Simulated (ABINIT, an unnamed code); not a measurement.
# Ho (P6_3/mmc): electron-phonon coupling, part 2 of 6

Wanted: the coupling constant λ of Ho (P6_3/mmc) at ambient pressure.

ABINIT 10.8.3; DFT PBE, scalar-relativistic, plane waves, PseudoDojo norm-conserving, 4f in core pseudopotentials.

So far. Step 3 (Relaxation): The volume changes by +0.1 % in this run and stands +0.1 % from the first cell. Step 4 (Ground state): The cell stands at -0.53 GPa: the relaxation ran with a smoothed and higher cutoff and on another k mesh. The relaxed cell has a = 3.584, c = 5.599 Å (conventional setting).

**5. Linear response at Γ**

At q = 0 one unit cell holds all displacements. The response is solved for single atoms along the cell's directions, and symmetry skips those that follow from others. The crystal is treated as a metal, which screens a static field, so no field response is asked.

Input file dfpt_gamma.abi:

```

# common to the responses
getwfk_filepath "gso_WFK"
kptopt 2
nqpt 1
qpt 0.0 0.0 0.0
asr 0
chneut 0

# displacements
rfphon 1
rfatpol 1 2
rfdir 1 1 1
tolvrs 1.0d-10
prtwf 0
prtpot 1

# basis, mesh and filling
ecut 21.0
ngkpt 12 12 6
nshiftk 1
shiftk 0.0 0.0 0.0
istwfk *1
occopt 7
tsmear 0.01
nband 18
nstep 100
diemac 1000000.0
prtebands 0
prtgsr 0

# cell and atoms
acell 3*1.0 Angstrom
rprim 
    3.583621872 0.0 0.0
    -1.791810936 3.103507578 0.0
    0.0 0.0 5.598868385
ntypat 1
znucl 67
natom 2
typat 1 1
xred 
    1/3 2/3 0.25
    2/3 1/3 0.75
pp_dirpath "./pseudo"
pseudos "Ho.upf"
```

Run with:

```bash
> OMP_NUM_THREADS=1 mpirun -n 16 abinit dfpt_gamma.abi > dfpt_gamma.log
```

Numbers of over 12 decimals in the logs are rounded to 6 here.

dfpt_gamma.abo, the main output file:

```text
[banners, grids, parts of the stress and lines that vanish by symmetry left out]
- input  file    -> dfpt_gamma.abi
- output file    -> dfpt_gamma.abo
- root for input  files -> dfpt_gammai
- root for output files -> dfpt_gammao

 Symmetries : space group P6_3/m m c (#194); Bravais hP (primitive hexag.)
================================================================================
 Values of the parameters that define the memory need of the present run (RF).
     intxc =       0      iscf =       7    lmnmax =       7     lnmax =       7
     mgfft =      45  mpssoang =       4    mqgrid =    3001     natom =       2
  nloc_mem =       1    nspden =       1   nspinor =       1    nsppol =       1
      nsym =      24    n1xccc =    2501    ntypat =       1    occopt =       7
   xclevel =       2
-    mband =          18        mffmem =           1         mkmem =          28
-   mkqmem =          28        mk1mem =          28           mpw =        1956
      nfft =       40500          nkpt =         436
- my_mband =          18
================================================================================
================================================================================

--------------------------------------------------------------------------------
------------- Echo of variables that govern the present computation ------------
--------------------------------------------------------------------------------
-
- outvars: echo of selected default values
-   iomode0 =  0 , fftalg0 =312 , wfoptalg0 =  0
-
- outvars: echo of global parameters not present in the input file
-  max_nthreads =    1
-
 -outvars: echo values of preprocessed input variables
 [... echo left out ...]
================================================================================

 chkinp: Checking input parameters for consistency.

[...]
== DATASET  1 ==================================================================
-   mpi_nproc: 16, omp_nthreads: 1 (-1 if OMP is not activated)

--- !DatasetInfo
iteration_state: {dtset: 1, }
dimensions: {natom: 2, nkpt: 436, mband: 18, nsppol: 1, nspinor: 1, nspden: 1, mpw: 1956, }
cutoff_energies: {ecut:  21.0, pawecutdg:  -1.0, }
electrons: {nelect:   2.20000000E+01, charge:   0.00000000E+00, occopt:   7.00000000E+00, tsmear:   1.00000000E-02, }
meta: {optdriver: 1, rfphon: 1, }
...

 mkfilename: getwfk from: gso_WFK

 Real(R)+Recip(G) space primitive vectors, cartesian coordinates (Bohr,Bohr^-1):
 R(1)=  6.7720639  0.0000000  0.0000000  G(1)=  0.1476655  0.0852547  0.0000000
 R(2)= -3.3860319  5.8647794  0.0000000  G(2)=  0.0000000  0.1705094  0.0000000
 R(3)=  0.0000000  0.0000000 10.5803279  G(3)=  0.0000000  0.0000000  0.0945150
 Unit cell volume ucvol=  4.2021529E+02 bohr^3
 Angles (23,13,12)=  9.00000000E+01  9.00000000E+01  1.20000000E+02 degrees
 setup1 : take into account q-point for computing boxcut.

 getcut: wavevector=  0.0000  0.0000  0.0000  ngfft=  30  30  45
         ecut(hartree)=     21.000   => boxcut(ratio)=   2.01595

--- Pseudopotential description ------------------------------------------------
- pspini: atom type   1  psp file is ./pseudo/Ho.upf

   1.22149356E+03                                ecore*ucvol(ha*bohr**3)
--------------------------------------------------------------------------------

 ==>  initialize data related to q vector <==

 The list of irreducible perturbations for this q vector is:
    1)    idir= 1    ipert=   1
    2)    idir= 3    ipert=   1

[...]
The perturbation idir=   2  ipert=   1 is
 symmetric of a previously calculated perturbation.
 So, its SCF calculation is not needed.

 The perturbation idir=   1  ipert=   2 is
 symmetric of a previously calculated perturbation.
 So, its SCF calculation is not needed.

 The perturbation idir=   2  ipert=   2 is
 symmetric of a previously calculated perturbation.
 So, its SCF calculation is not needed.

 The perturbation idir=   3  ipert=   2 is
 symmetric of a previously calculated perturbation.
 So, its SCF calculation is not needed.

--------------------------------------------------------------------------------
 Perturbation wavevector (in red.coord.)   0.000000  0.000000  0.000000
 Perturbation : displacement of atom   1   along direction   1
 Found     2 symmetries that leave the perturbation invariant.

[...]
dfpt_looppert : total number of electrons, from k and k+q
  fully or partially occupied states are    2.200000E+01 and    2.200000E+01.
 Initialisation of the first-order wave-functions :
  ireadwf=   0

--- !BeginCycle
iteration_state: {dtset: 1, }
solver: {iscf: 7, nstep: 100, nline: 4, wfoptalg: 0, }
tolerances: {tolvrs: 1.00E-10, }
...

     iter   2DEtotal(Ha)        deltaE(Ha) residm    vres2
-ETOT  1  0.961737     -1.007E+03 1.077E+00 4.943E+01
 ETOT  2  0.615102     -3.466E-01 1.986E-01 4.914E+00
 ETOT  3  0.611204     -3.898E-03 3.000E-02 1.721E-01
 ETOT  4  0.611092     -1.121E-04 6.607E-03 3.080E-03
 ETOT  5  0.611091     -5.593E-07 5.585E-03 1.290E-03
[...]
At SCF step   10       vres2   =  2.20E-12 < tolvrs=  1.00E-10 =>converged.
[...]
Mean square residual over all n,k,spin=   49.410E-09; max=  23.155E-05

 Thirteen components of 2nd-order total energy (hartree) are
 1,2,3: 0th-order hamiltonian combined with 1st-order wavefunctions
     kin0=   6.82407890E+02 eigvalue=   1.42273470E+02  local=  -4.10085907E+02
 4,5,6: 1st-order hamiltonian combined with 1st and 0th-order wfs
 loc psp =  -1.43541206E+03  Hartree=   3.50003106E+02     xc=  -8.87083921E+01
 note that "loc psp" includes a xc core correction that could be resolved
 7,8,9: eventually, occupation + non-local contributions
    edocc=   1.48163360E+02     enl0=   1.82993888E+02   enl1=  -5.78682766E+02
 1-9 gives the relaxation energy (to be shifted if some occ is /=2.0)
   erelax=  -1.00704741E+03
 10,11,12 Non-relaxation  contributions : frozen-wavefunctions and Ewald
 fr.local=   6.85228300E+02 fr.nonlo=   2.89262398E+02  Ewald=   9.29014107E+00
 13,14 Frozen wf xc core corrections (1) and (2)
 frxc 1  =  -1.40299534E+02  frxc 2 =   1.64177200E+02
 Resulting in :
 2DEtotal=    0.6110910500E+00 Ha. Also 2DEtotal=    0.166286345925E+02 eV
    (2DErelax=   -1.0070474131E+03 Ha. 2DEnonrelax=    1.0076585042E+03 Ha)
    (  non-var. 2DEtotal :    6.1109107591E-01 Ha)

[...]
Perturbation wavevector (in red.coord.)   0.000000  0.000000  0.000000
 Perturbation : displacement of atom   1   along direction   3
 Found     6 symmetries that leave the perturbation invariant.

--------------------------------------------------------------------------------

--------------------------------------------------------------------------------

 dfpt_looppert : total number of electrons, from k and k+q
  fully or partially occupied states are    2.200000E+01 and    2.200000E+01.
 Initialisation of the first-order wave-functions :
  ireadwf=   0

--- !BeginCycle
iteration_state: {dtset: 1, }
solver: {iscf: 7, nstep: 100, nline: 4, wfoptalg: 0, }
tolerances: {tolvrs: 1.00E-10, }
...

     iter   2DEtotal(Ha)        deltaE(Ha) residm    vres2
-ETOT  1   20.089521453021     -2.747E+03 2.176E+00 5.580E+04
[...]
ETOT  9   4.294700     -5.189E-10 7.903E-07 8.920E-09
 ETOT 10   4.294700     -7.321E-11 8.218E-08 9.899E-11

 At SCF step   10       vres2   =  9.90E-11 < tolvrs=  1.00E-10 =>converged.
[...]
Mean square residual over all n,k,spin=   10.303E-11; max=  82.183E-09

 Thirteen components of 2nd-order total energy (hartree) are
 1,2,3: 0th-order hamiltonian combined with 1st-order wavefunctions
     kin0=   1.68786134E+03 eigvalue=   3.45615619E+02  local=  -1.01285973E+03
 4,5,6: 1st-order hamiltonian combined with 1st and 0th-order wfs
 loc psp =  -4.13268937E+03  Hartree=   1.17157548E+03     xc=  -2.19141504E+02
 note that "loc psp" includes a xc core correction that could be resolved
 7,8,9: eventually, occupation + non-local contributions
    edocc=   3.48219589E+02     enl0=   4.42014915E+02   enl1=  -1.39388205E+03
 1-9 gives the relaxation energy (to be shifted if some occ is /=2.0)
   erelax=  -2.76328571E+03
 10,11,12 Non-relaxation  contributions : frozen-wavefunctions and Ewald
 fr.local=   1.65019956E+03 fr.nonlo=   6.99333541E+02  Ewald=   3.59708870E+02
 13,14 Frozen wf xc core corrections (1) and (2)
 frxc 1  =  -3.42645129E+02  frxc 2 =   4.00983572E+02
 Resulting in :
 2DEtotal=    0.4294699901E+01 Ha. Also 2DEtotal=    0.116864737807E+03 eV
    (2DErelax=   -2.7632857140E+03 Ha. 2DEnonrelax=    2.7675804139E+03 Ha)
    (  non-var. 2DEtotal :    4.2947031884E+00 Ha)

[...]
---- first-order wavefunction calculations are completed ----

 ==> Compute Derivative Database <==

 [... matrices left out ...]
  Phonon wavevector (reduced coordinates) :  0.00000  0.00000  0.00000
 Phonon energies in Hartree :
  -4.033791E-06  1.741070E-06  1.741071E-06  2.977320E-04  2.977320E-04
   5.052031E-04
 Phonon frequencies in cm-1    :
- -8.853149E-01  3.821207E-01  3.821210E-01  6.534462E+01  6.534462E+01
-  1.108793E+02

== END DATASET(S) ==============================================================
================================================================================

 -outvars: echo values of variables after computation
            acell      1.8897261259E+00  1.8897261259E+00  1.8897261259E+00 Bohr
           etotal      4.2946999007E+00
            fcart      0.0000000000E+00  0.0000000000E+00  0.0000000000E+00
           strten      0.0000000000E+00  0.0000000000E+00  0.0000000000E+00
================================================================================
```

Numbers from this step:

- largest acoustic frequency at the zone centre before the sum rule: -0.89 cm⁻¹
- highest optical zone-centre mode (no LO-TO term): 110.9 cm⁻¹
- lowest optical zone-centre mode: 65.34 cm⁻¹

The acoustic modes at Γ come out as far as 0.9 cm⁻¹ from zero, where they should vanish, a small numerical error.

**6. Linear response on the mesh**

Linear response treats each wavevector of the 4×4×2 mesh in the unit cell; the first-order potentials are kept for the electron-phonon matrix elements.

Input file dfpt_q.abi:

```
ndtset 7

# wavevectors
qpt1 0.25 0.0 0.0
qpt2 0.5 0.0 0.0
qpt3 0.25 0.25 0.0
qpt4 0.0 0.0 0.5
qpt5 0.25 0.0 0.5
qpt6 0.5 0.0 0.5
qpt7 0.25 0.25 0.5

# displacements
getwfk_filepath "gso_WFK"
getwfq_filepath "gso_WFK"
kptopt 3
nqpt 1
rfphon 1
rfatpol 1 2
rfdir 1 1 1
tolvrs 1.0d-10
prtwf 0
prtpot 1

# basis, mesh and filling
ecut 21.0
ngkpt 12 12 6
nshiftk 1
shiftk 0.0 0.0 0.0
istwfk *1
occopt 7
tsmear 0.01
nband 18
nstep 100
diemac 1000000.0
prtebands 0
prtgsr 0

# cell and atoms
acell 3*1.0 Angstrom
rprim 
    3.583621872 0.0 0.0
    -1.791810936 3.103507578 0.0
    0.0 0.0 5.598868385
ntypat 1
znucl 67
natom 2
typat 1 1
xred 
    1/3 2/3 0.25
    2/3 1/3 0.75
pp_dirpath "./pseudo"
pseudos "Ho.upf"
```

Run with:

```bash
> OMP_NUM_THREADS=1 mpirun -n 16 abinit dfpt_q.abi > dfpt_q.log
```

dfpt_q.abo, the main output file:

```text
[banners, grids, parts of the stress and lines that vanish by symmetry left out]
- input  file    -> dfpt_q.abi
- output file    -> dfpt_q.abo
- root for input  files -> dfpt_qi
[...]
DATASET    1 : space group P6_3/m m c (#194); Bravais hP (primitive hexag.)
[...]
nfft =       40500          nkpt =         864
[...]
DATASET    2 : space group P6_3/m m c (#194); Bravais hP (primitive hexag.)
[...]
nfft =       40500          nkpt =         864
[...]
DATASET    3 : space group P6_3/m m c (#194); Bravais hP (primitive hexag.)
[...]
nfft =       40500          nkpt =         864
[...]
DATASET    4 : space group P6_3/m m c (#194); Bravais hP (primitive hexag.)
[...]
nfft =       40500          nkpt =         864
[...]
DATASET    5 : space group P6_3/m m c (#194); Bravais hP (primitive hexag.)
[...]
nfft =       40500          nkpt =         864
[...]
DATASET    6 : space group P6_3/m m c (#194); Bravais hP (primitive hexag.)
[...]
nfft =       40500          nkpt =         864
[...]
DATASET    7 : space group P6_3/m m c (#194); Bravais hP (primitive hexag.)
[...]
nfft =       40500          nkpt =         864
[...]
== DATASET  1 ==================================================================
[...]
cutoff_energies: {ecut:  21.0, pawecutdg:  -1.0, }
[...]
Perturbation : displacement of atom   1   along direction   1
[...]
-ETOT  1   36.821991888185     -1.117E+03 1.843E+00 5.757E+05
 ETOT  2   86.040711205939      4.922E+01 8.107E-01 1.406E+06
 ETOT  3   1.782738     -8.426E+01 1.876E-01 1.760E+03
 ETOT  4   1.646426     -1.363E-01 4.884E-02 1.223E+01
 ETOT  5   1.643037     -3.389E-03 1.320E-02 1.223E-01
[...]
At SCF step   14       vres2   =  2.80E-12 < tolvrs=  1.00E-10 =>converged.
[...]
Perturbation : displacement of atom   1   along direction   2
[...]
-ETOT  1   1.522001     -1.019E+03 1.025E+00 4.233E+01
[...]
At SCF step   10       vres2   =  8.36E-11 < tolvrs=  1.00E-10 =>converged.
[...]
Perturbation : displacement of atom   1   along direction   3
[...]
-ETOT  1   11.716337151574     -2.664E+03 2.191E+00 1.864E+04
[...]
At SCF step   14       vres2   =  2.76E-13 < tolvrs=  1.00E-10 =>converged.
[...]
Phonon wavevector (reduced coordinates) :  0.25000  0.00000  0.00000
 Phonon energies in Hartree :
[...]
Phonon frequencies in cm-1    :
-  4.225107E+01  4.342063E+01  6.959587E+01  7.978068E+01  8.802194E+01
-  1.104038E+02
[...]
== DATASET  2 ==================================================================
[...]
cutoff_energies: {ecut:  21.0, pawecutdg:  -1.0, }
[...]
Perturbation : displacement of atom   1   along direction   1
[...]
-ETOT  1   12.741928542622     -1.160E+03 2.423E+00 4.352E+04
[...]
At SCF step   13       vres2   =  7.16E-12 < tolvrs=  1.00E-10 =>converged.
[...]
Perturbation : displacement of atom   1   along direction   2
[...]
-ETOT  1   2.230537     -1.031E+03 1.132E+00 4.198E+01
[...]
Perturbation : displacement of atom   1   along direction   3
[...]
-ETOT  1   7.242103     -2.588E+03 2.447E+00 2.547E+03
[...]
Phonon wavevector (reduced coordinates) :  0.50000  0.00000  0.00000
 Phonon energies in Hartree :
[...]
Phonon frequencies in cm-1    :
-  5.608356E+01  6.555386E+01  8.985190E+01  9.984744E+01  1.019220E+02
-  1.022206E+02
[...]
== DATASET  3 ==================================================================
[...]
cutoff_energies: {ecut:  21.0, pawecutdg:  -1.0, }
[...]
Perturbation : displacement of atom   1   along direction   1
[...]
-ETOT  1   6.981329     -1.091E+03 1.612E+00 2.371E+04
[...]
Perturbation : displacement of atom   1   along direction   3
[...]
-ETOT  1   7.276502     -2.589E+03 2.521E+00 3.320E+03
[...]
Phonon wavevector (reduced coordinates) :  0.25000  0.25000  0.00000
 Phonon energies in Hartree :
[...]
Phonon frequencies in cm-1    :
-  6.728302E+01  7.096661E+01  7.757177E+01  9.630242E+01  9.779196E+01
-  9.937969E+01
[...]
== DATASET  4 ==================================================================
[...]
cutoff_energies: {ecut:  21.0, pawecutdg:  -1.0, }
[...]
- 67.00000  11.00000  180302                  znucl, zion, pspdat
[...]
Perturbation : displacement of atom   1   along direction   1
[...]
-ETOT  1   5.343478     -1.088E+03 1.233E+00 1.154E+04
[...]
At SCF step   11       vres2   =  2.77E-11 < tolvrs=  1.00E-10 =>converged.
[...]
Perturbation : displacement of atom   1   along direction   3
[...]
-ETOT  1   20.668694137307     -2.612E+03 2.195E+00 5.937E+04
[...]
ETOT 11   4.482161      1.364E-12 1.752E+01 2.921E-10
 ETOT 12   4.482161      1.091E-11 1.952E+00 2.630E-12
 At SCF step   12       vres2   =  2.63E-12 < tolvrs=  1.00E-10 =>converged.
[...]
Phonon wavevector (reduced coordinates) :  0.25000  0.25000  0.50000
 Phonon energies in Hartree :
[...]
Phonon frequencies in cm-1    :
-  5.359138E+01  5.359138E+01  8.920990E+01  8.920990E+01  1.023551E+02
-  1.023551E+02
[...]
fcart7     0.0000000000E+00  0.0000000000E+00  0.0000000000E+00
       
================================================================================
```

Read from the output:

```
lowest mode on the q mesh (acoustic ones at the zone centre apart) : 42.25 cm⁻¹
```

Frequencies (cm⁻¹) before the sum rule at the irreducible wavevectors but Γ, which is solved apart; negative means imaginary. Frequencies by wavevector:

```csv
q (fractions),star,mode 1,mode 2,mode 3,mode 4,mode 5,mode 6
0.25 0 0,6,42.25,43.42,69.6,79.78,88.02,110.4
0.5 0 0,3,56.08,65.55,89.85,99.85,101.9,102.2
0.25 0.25 0,6,67.28,70.97,77.57,96.3,97.79,99.38
0 0 0.5,1,47.62,47.62,47.62,47.62,82,82
0.25 0 0.5,6,63.5,63.5,63.67,63.67,94.37,94.37
0.5 0 0.5,3,67.18,67.18,76.41,76.41,100.9,100.9
0.25 0.25 0.5,6,53.59,53.59,89.21,89.21,102.4,102.4
```

[end of part 2 of 6]

[Host names and launcher messages were left out of these logs when they were recorded.]

[Logs are printed without paths, hosts, clocks, repeated set-up lines and the standing remarks that a program may print on its own settings, such as how far it seeks lower states.]

[Hosts, paths, dates, database ids (printed as entryN), source tags and the programs' standing remarks are cut or masked in the printed files.]
